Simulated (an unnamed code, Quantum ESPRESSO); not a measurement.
## AgBr (F-43m): faulty phonon inputs

Wanted: the program's answer to mistakes in the inputs for AgBr (F-43m).

Method: DFT LDA, scalar-relativistic, plane waves, GBRV ultrasoft pseudopotentials, in Quantum ESPRESSO 7.5.

## 1. Set-up

Symmetry: F-43m, No. 216, cubic system. The conventional cell has a = 6.013 Å, b = 6.013 Å, c = 6.013 Å, α = 90.00°, β = 90.00°, γ = 90.00°. Nearest to Ag lie 4 Br at 2.60 Å. Nearest to Br lie 4 Ag at 2.60 Å. Farther neighbours and most contacts between anions are not listed.

## 2. Self-consistent run for the response

Perturbation theory inherits every error of the wavefunctions, so the threshold is set near the limit of the arithmetic. With a gap, occupations are fixed, which also allows the response to an electric field.

scf.in

```
&CONTROL
  calculation = 'scf'
  prefix      = 'x'
  outdir      = './tmp'
  pseudo_dir  = './pseudo'
  tprnfor     = .true.
  tstress     = .true.
/
&SYSTEM
  ibrav       = 2
  celldm(1)   = 11.3628731
  nat         = 2
  ntyp        = 2
  ecutwfc     = 40.0
  ecutrho     = 240.0
  occupations = 'fixed'
  nbnd        = 15
/
&ELECTRONS
  conv_thr         = 1.0d-12
  mixing_beta      = 0.7
  electron_maxstep = 100
/
ATOMIC_SPECIES
 Ag    107.8682  Ag.upf
 Br     79.9040  Br.upf
ATOMIC_POSITIONS crystal
 Ag     0.000000000   0.000000000   0.000000000
 Br     0.750000000   0.750000000   0.750000000
K_POINTS automatic
 6 6 6 0 0 0
```

On the command line:

```console
> OMP_NUM_THREADS=1 mpirun -n 4 pw.x -nk 4 -in scf.in > scf.out
```

Output:

```text
[banners, grids, parts of the stress and lines that vanish by symmetry left out]
Program PWSCF v.7.5
     bravais-lattice index     =            2
     lattice parameter (alat)  =      11.3629  a.u.
[...]
kinetic-energy cutoff     =      40.0000  Ry
     charge density cutoff     =     240.0000  Ry
     scf convergence threshold =      1.0E-12
[...]
Exchange-correlation=  SLA  PZ   NOGX NOGC
                           (   1   1   0   0   0   0   0)
[...]
24 Sym. Ops. (no inversion) found
[...]
number of k points=    16
[...]
End of self-consistent calculation
[...]
highest occupied, lowest unoccupied level (ev):     6.2027    6.8631
!    total energy              =    -342.29558694 Ry
[...]
convergence has been achieved in  13 iterations
[...]
atom    1 type  1   force =    -0.00000000    0.00000000   -0.00000000
     atom    2 type  2   force =     0.00000000    0.00000000    0.00000000
     Total force =     0.000000     Total SCF correction =     0.000000
[...]
total   stress  (Ry/bohr**3)                   (kbar)     P=       -0.63
[...]
XML data file, charge density, pseudopotentials, collected wavefunctions

   JOB DONE.
```

Run time: 7.5 s. Hardware: 4 MPI ranks of Arm Neoverse N1, shared host; 30 s of CPU time.

Read from the output:

- volume per atom: 27.18 Å³
- pressure: -0.063 GPa
- gap on the k-mesh: 0.6604 eV

The cell stands at -0.063 GPa, close enough for phonons.

## 3. Linear response at Γ

At q = 0 one unit cell holds all displacements; symmetry groups them into irreducible representations that are solved one by one. The response to a field gives ε∞ and the Born charges, which polar modes need.

ph.in

```
phonons
&INPUTPH
  prefix = 'x'
  outdir = './tmp'
  fildyn = 'g.dyn'
  tr2_ph = 1.0d-18
  epsil  = .true.
/
0.000000000000 0.000000000000 0.000000000000
```

On the command line:

```console
> OMP_NUM_THREADS=1 mpirun -n 4 ph.x -nk 4 -in ph.in > ph.out
```

Output:

```text
[banners, grids, parts of the stress and lines that vanish by symmetry left out]
[banner, memory and clock lines left out]
Program PHONON v.7.5

     ./tmp/x.save/

     IMPORTANT: XC functional enforced from input :
     Exchange-correlation= PZ
                           (   1   1   0   0   0   0   0)
     Any further DFT definition will be discarded
     Please, verify this is what you really want

     G-vector sticks info

     Check: negative core charge=   -0.000001
     Reading collected, re-writing distributed wavefunctions in ./tmp/

     Number and degeneracy of irreps per q-point
       N         xq(1)         xq(2)         xq(3)   N irreps
       1   0.000000000   0.000000000   0.000000000       2
        3   3

     Calculation of q =    0.0000000   0.0000000   0.0000000

     phonons

     bravais-lattice index     =            2
     lattice parameter (alat)  =      11.3629  a.u.
     unit-cell volume          =     366.7790 (a.u.)^3
     number of atoms/cell      =            2
     number of atomic types    =            2
     kinetic-energy cut-off    =      40.0000  Ry
     charge density cut-off    =     240.0000  Ry
     convergence threshold     =      1.0E-18
     beta                      =       0.7000
     number of iterations used =            4
     Exchange-correlation= PZ
                           (   1   1   0   0   0   0   0)

     celldm(1)=   11.36287  celldm(2)=    0.00000  celldm(3)=    0.00000
     celldm(4)=    0.00000  celldm(5)=    0.00000  celldm(6)=    0.00000

     crystal axes: (cart. coord. in units of alat)
               a(1) = ( -0.5000  0.0000  0.5000 )
               a(2) = (  0.0000  0.5000  0.5000 )
               a(3) = ( -0.5000  0.5000  0.0000 )

     reciprocal axes: (cart. coord. in units 2 pi/alat)
               b(1) = ( -1.0000 -1.0000  1.0000 )
               b(2) = (  1.0000  1.0000  1.0000 )
               b(3) = ( -1.0000  1.0000 -1.0000 )

     Atoms inside the unit cell:

     Cartesian axes

     site n.  atom      mass           positions (alat units)
        1  Ag    107.8682   tau(    1) = (    0.00000    0.00000    0.00000  )
        2  Br     79.9040   tau(    2) = (   -0.75000    0.75000    0.75000  )

     Computing dynamical matrix for
                    q = (   0.0000000   0.0000000   0.0000000 )

     25 Sym.Ops. (with q -> -q+G )

     G cutoff =  784.9244  (  23049 G-vectors)     FFT grid: ( 40, 40, 40)
     G cutoff =  523.2829  (  12507 G-vectors)  smooth grid: ( 36, 36, 36)
     number of k points=    16
                       cart. coord. in units 2pi/alat
        k(    1) = (   0.0000000   0.0000000   0.0000000), wk =   0.0092593
        k(    2) = (  -0.1666667   0.1666667  -0.1666667), wk =   0.0740741
        k(    3) = (  -0.3333333   0.3333333  -0.3333333), wk =   0.0740741
        [... further k-points left out ...]

     PseudoPot. # 1 for Ag read from file:
     ./pseudo/Ag.upf
     Pseudo is Ultrasoft + core correction, Zval = 19.0
     Using radial grid of  887 points,  6 beta functions with:
                l(1) =   0
                l(2) =   0
                l(3) =   1
                l(4) =   1
                l(5) =   2
                l(6) =   2
     Q(r) pseudized with  6 coefficients,  rinner =    1.300   1.300   1.300
                                                       1.300   1.300

     PseudoPot. # 2 for Br read from file:
     ./pseudo/Br.upf
     Pseudo is Ultrasoft + core correction, Zval =  7.0
     Using radial grid of  879 points,  6 beta functions with:
                l(1) =   0
                l(2) =   0
                l(3) =   1
                l(4) =   1
                l(5) =   2
                l(6) =   2
     Q(r) pseudized with  8 coefficients,  rinner =    1.100   1.100   1.100
                                                       1.100   1.100

     Mode symmetry, T_d (-43m)  point group:

     Electric field:
     Dielectric constant
     Born effective charges as d Force / d E

     Atomic displacements:
     There are    2 irreducible representations

     Representation     1      3 modes -  To be done

     Representation     2      3 modes -  To be done

     Alpha used in Ewald sum =   2.3000

     Electric Fields Calculation

      iter #   1   av.it.:   8.6
      thresh= 1.000E-02 alpha_mix =  0.700 |ddv_scf|^2 =  7.864E-08

      iter #   2   av.it.:  16.3
      thresh= 2.804E-05 alpha_mix =  0.700 |ddv_scf|^2 =  4.484E-09

      iter #   3   av.it.:  16.0
      thresh= 6.696E-06 alpha_mix =  0.700 |ddv_scf|^2 =  5.323E-11

      iter #   4   av.it.:  16.0
      thresh= 7.296E-07 alpha_mix =  0.700 |ddv_scf|^2 =  3.289E-12

      iter #   5   av.it.:  16.4
      thresh= 1.814E-07 alpha_mix =  0.700 |ddv_scf|^2 =  1.037E-13

      iter #   6   av.it.:  15.8
      thresh= 3.220E-08 alpha_mix =  0.700 |ddv_scf|^2 =  9.377E-16

      iter #   7   av.it.:  16.4
      thresh= 3.062E-09 alpha_mix =  0.700 |ddv_scf|^2 =  7.334E-18

      iter #   8   av.it.:  17.0
      thresh= 2.708E-10 alpha_mix =  0.700 |ddv_scf|^2 =  5.705E-20

     End of electric fields calculation

          Dielectric constant in cartesian axis

          (       7.507383676      -0.000000000       0.000000000 )
          (       0.000000000       7.507383676       0.000000000 )
          (       0.000000000       0.000000000       7.507383676 )

          Effective charges (d Force / dE) in cartesian axis without acoustic sum rule applied (asr)

           atom    1  Ag    Mean Z*:        1.39549
      Ex  (        1.39549       -0.00000       -0.00000 )
      Ey  (       -0.00000        1.39549       -0.00000 )
      Ez  (        0.00000       -0.00000        1.39549 )
           atom    2  Br    Mean Z*:       -1.44392
      Ex  (       -1.44392        0.00000        0.00000 )
      Ey  (        0.00000       -1.44392        0.00000 )
      Ez  (        0.00000        0.00000       -1.44392 )

          Effective charges Sum: Mean:       -0.04843
             -0.04843       -0.00000        0.00000
             -0.00000       -0.04843       -0.00000
             -0.00000        0.00000       -0.04843

          Effective charges (d Force / dE) in cartesian axis with asr applied:
           atom    1  Ag    Mean Z*:        1.41970
      E*x (        1.41970       -0.00000       -0.00000 )
      E*y (       -0.00000        1.41970       -0.00000 )
      E*z (        0.00000       -0.00000        1.41970 )
           atom    2  Br    Mean Z*:       -1.41970
      E*x (       -1.41970        0.00000        0.00000 )
      E*y (        0.00000       -1.41970        0.00000 )
      E*z (        0.00000        0.00000       -1.41970 )

     Representation #   1 modes #   1   2   3

     Self-consistent Calculation

      iter #   1   av.it.:   8.0
      thresh= 1.000E-02 alpha_mix =  0.700 |ddv_scf|^2 =  1.615E-07

      iter #   2   av.it.:  16.3
      thresh= 4.019E-05 alpha_mix =  0.700 |ddv_scf|^2 =  1.264E-08

      iter #   3   av.it.:  16.2
      thresh= 1.124E-05 alpha_mix =  0.700 |ddv_scf|^2 =  3.268E-10

      iter #   4   av.it.:  16.1
      thresh= 1.808E-06 alpha_mix =  0.700 |ddv_scf|^2 =  2.514E-12

      iter #   5   av.it.:  16.6
      thresh= 1.586E-07 alpha_mix =  0.700 |ddv_scf|^2 =  1.461E-13

      iter #   6   av.it.:  16.4
      thresh= 3.823E-08 alpha_mix =  0.700 |ddv_scf|^2 =  1.139E-15

[...]
End of self-consistent calculation

     Convergence has been achieved

     Representation #   2 modes #   4   5   6

     Self-consistent Calculation

[...]
iter #   2   av.it.:  17.1
      thresh= 2.535E-04 alpha_mix =  0.700 |ddv_scf|^2 =  5.407E-07

      iter #   3   av.it.:  16.7
      thresh= 7.353E-05 alpha_mix =  0.700 |ddv_scf|^2 =  1.121E-09

      iter #   4   av.it.:  17.1
      thresh= 3.348E-06 alpha_mix =  0.700 |ddv_scf|^2 =  6.650E-11

      iter #   5   av.it.:  16.9
      thresh= 8.155E-07 alpha_mix =  0.700 |ddv_scf|^2 =  7.426E-13

      iter #   6   av.it.:  17.6
      thresh= 8.618E-08 alpha_mix =  0.700 |ddv_scf|^2 =  7.911E-16

      iter #   7   av.it.:  17.2
      thresh= 2.813E-09 alpha_mix =  0.700 |ddv_scf|^2 =  4.440E-17

      iter #   8   av.it.:  16.9
      thresh= 6.663E-10 alpha_mix =  0.700 |ddv_scf|^2 =  4.259E-19

     End of self-consistent calculation

     Convergence has been achieved

     Number of q in the star =    1
     List of q in the star:
          1   0.000000000   0.000000000   0.000000000

          Dielectric constant in cartesian axis

          (       7.507383676      -0.000000000       0.000000000 )
          (       0.000000000       7.507383676       0.000000000 )
          (       0.000000000       0.000000000       7.507383676 )

          Effective charges (d Force / dE) in cartesian axis without acoustic sum rule applied (asr)

           atom    1  Ag    Mean Z*:        1.39549
      Ex  (        1.39549       -0.00000       -0.00000 )
      Ey  (       -0.00000        1.39549       -0.00000 )
      Ez  (        0.00000       -0.00000        1.39549 )
           atom    2  Br    Mean Z*:       -1.44392
      Ex  (       -1.44392        0.00000        0.00000 )
      Ey  (        0.00000       -1.44392        0.00000 )
      Ez  (        0.00000        0.00000       -1.44392 )

          Effective charges Sum: Mean:       -0.04843
             -0.04843       -0.00000        0.00000
             -0.00000       -0.04843       -0.00000
             -0.00000        0.00000       -0.04843

          Effective charges (d Force / dE) in cartesian axis with asr applied:
           atom    1  Ag    Mean Z*:        1.41970
      E*x (        1.41970       -0.00000       -0.00000 )
      E*y (       -0.00000        1.41970       -0.00000 )
      E*z (        0.00000       -0.00000        1.41970 )
           atom    2  Br    Mean Z*:       -1.41970
      E*x (       -1.41970        0.00000        0.00000 )
      E*y (        0.00000       -1.41970        0.00000 )
      E*z (        0.00000        0.00000       -1.41970 )

     Diagonalizing the dynamical matrix

     q = (    0.000000000   0.000000000   0.000000000 )

 **************************************************************************
     freq (    1) =      -0.168671 [THz] =      -5.626266 [cm-1]
     freq (    2) =      -0.168671 [THz] =      -5.626266 [cm-1]
     freq (    3) =      -0.168671 [THz] =      -5.626266 [cm-1]
     freq (    4) =       3.978663 [THz] =     132.713916 [cm-1]
     freq (    5) =       3.978663 [THz] =     132.713916 [cm-1]
     freq (    6) =       3.978663 [THz] =     132.713916 [cm-1]
 **************************************************************************

     Mode symmetry, T_d (-43m)  point group:

     freq (   1-   3) =         -5.6  [cm-1]   --> T_2  G_15 P_4   I+R
     freq (   4-   6) =        132.7  [cm-1]   --> T_2  G_15 P_4   I+R
```

Run time: 2.5 min. Hardware: 4 MPI ranks; 9.8 min of CPU time.

Numbers from this step:

```
miss of the charge sum rule                                       : 0.04843 e
largest acoustic frequency at the zone centre before the sum rule : -5.63 cm⁻¹
highest optical zone-centre mode (no LO-TO term)                  : 132.7 cm⁻¹
lowest optical zone-centre mode                                   : 132.7 cm⁻¹
mean high-frequency dielectric constant                           : 7.507
largest Born charge in size (third of the trace)                  : 1.444 e
```

Born charge (rows field, columns displacement), before the sum rule (e), principal values of the symmetric part by kind of site:

```tsv
atom	atoms with these values	low	middle	high	mean
Ag1	1	1.40	1.40	1.40	1.40
Br2	1	-1.44	-1.44	-1.44	-1.44
```

In full for Ag1:

```
1.40 0.00 0.00
0.00 1.40 0.00
0.00 0.00 1.40
```

High-frequency dielectric tensor:

```
7.51 0.00 0.00
0.00 7.51 0.00
0.00 0.00 7.51
```

The acoustic modes at Γ come out as far as 5.6 cm⁻¹ from zero, where they should vanish, a small numerical error; the Born charges miss their sum rule by 0.048 e, which is fair.

[end of part 1 of 2]

[Host names and launcher messages were left out of these logs when they were recorded.]

[Logs are printed without paths, hosts, clocks, repeated set-up lines and the standing remarks that a program may print on its own settings, such as how far it seeks lower states.]

[Hosts, paths, dates, database ids (printed as entryN), source tags and the programs' standing remarks are cut or masked in the printed files.]
